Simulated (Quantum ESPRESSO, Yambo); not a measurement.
SnS2 (Berndtite-2T), treated twice.

The database entry behind the starting cell differs from later determinations by our own check (c about 0.5 % short), so it need not match the best structure at ambient conditions.

The structure is trigonal, space group P-3m1 (No. 164). Conventional cell: a = 3.639 Å, b = 3.639 Å, c = 5.868 Å, α = 90.00°, β = 90.00°, γ = 120.00°. Nearest to Sn lie 6 S at 2.56 Å. Nearest to S lie 3 Sn at 2.56 Å. Farther neighbours and most contacts between anions are not listed.

```xyz
3
Lattice="3.6390 0.0000 0.0000 -1.8195 3.1515 0.0000 0.0000 0.0000 5.8680" Properties=species:S:1:pos:R:3 pbc="T T T"
Sn    0.0000    0.0000    0.0000
S     0.0000    2.1010    1.4670
S     1.8195    1.0505    4.4010
```

The cell and positions come from the Crystallography Open Database and are kept as given unless a step says otherwise.

The first (Yambo, G0W0 on PBE, norm-conserving files, 6×6×4 mesh, 98 bands, screening to 122.5 eV, Godby-Needs plasmon pole) moved the gap on the mesh from 1.46 eV to 2.44 eV.

**Question.** What gap does the second give (Yambo, one-shot Hartree-Fock on PBE, norm-conserving files, 6×6×4 mesh, 98 bands, static)?

7.72 eV, that is +5.28 eV from the first. Without screening, exchange opens the gap far too much.

The many-body steps are scalar-relativistic: spin-orbit coupling is not in them.

Wall times in the study that this comes from, which may hold more runs than are used here (SnS2, 3 atoms, k-mesh 6×6×4, cutoff 84 Ry), all on 8 MPI ranks of AMD EPYC 7R43 (Zen 3), shared host:

| program | run | level | bands | screening cutoff | frequencies | wall time |
| --- | --- | --- | --- | --- | --- | --- |
| Quantum ESPRESSO's pw.x | SCF | PBE | – | – | – | 10 s |
| Quantum ESPRESSO's pw.x | states at fixed density | PBE | 217 | – | – | 40 s |

Each time is that of one step. Some steps read the files of earlier runs, which need not all be listed here.

[Paths, hosts, dates, memory and timing lines, banners, echoed tables and standing remarks are left out of the program output.]

[Logs are printed without paths, hosts, clocks, repeated set-up lines and the standing remarks that a program may print on its own settings, such as how far it seeks lower states.]

[Runs of the session that timed out or met a known fault of the program may be left out.]

[Hosts, paths, dates, database ids (printed as entryN), source tags and the programs' standing remarks are cut or masked in the printed files.]

[This study's Quantum ESPRESSO runs used version 7.5.]
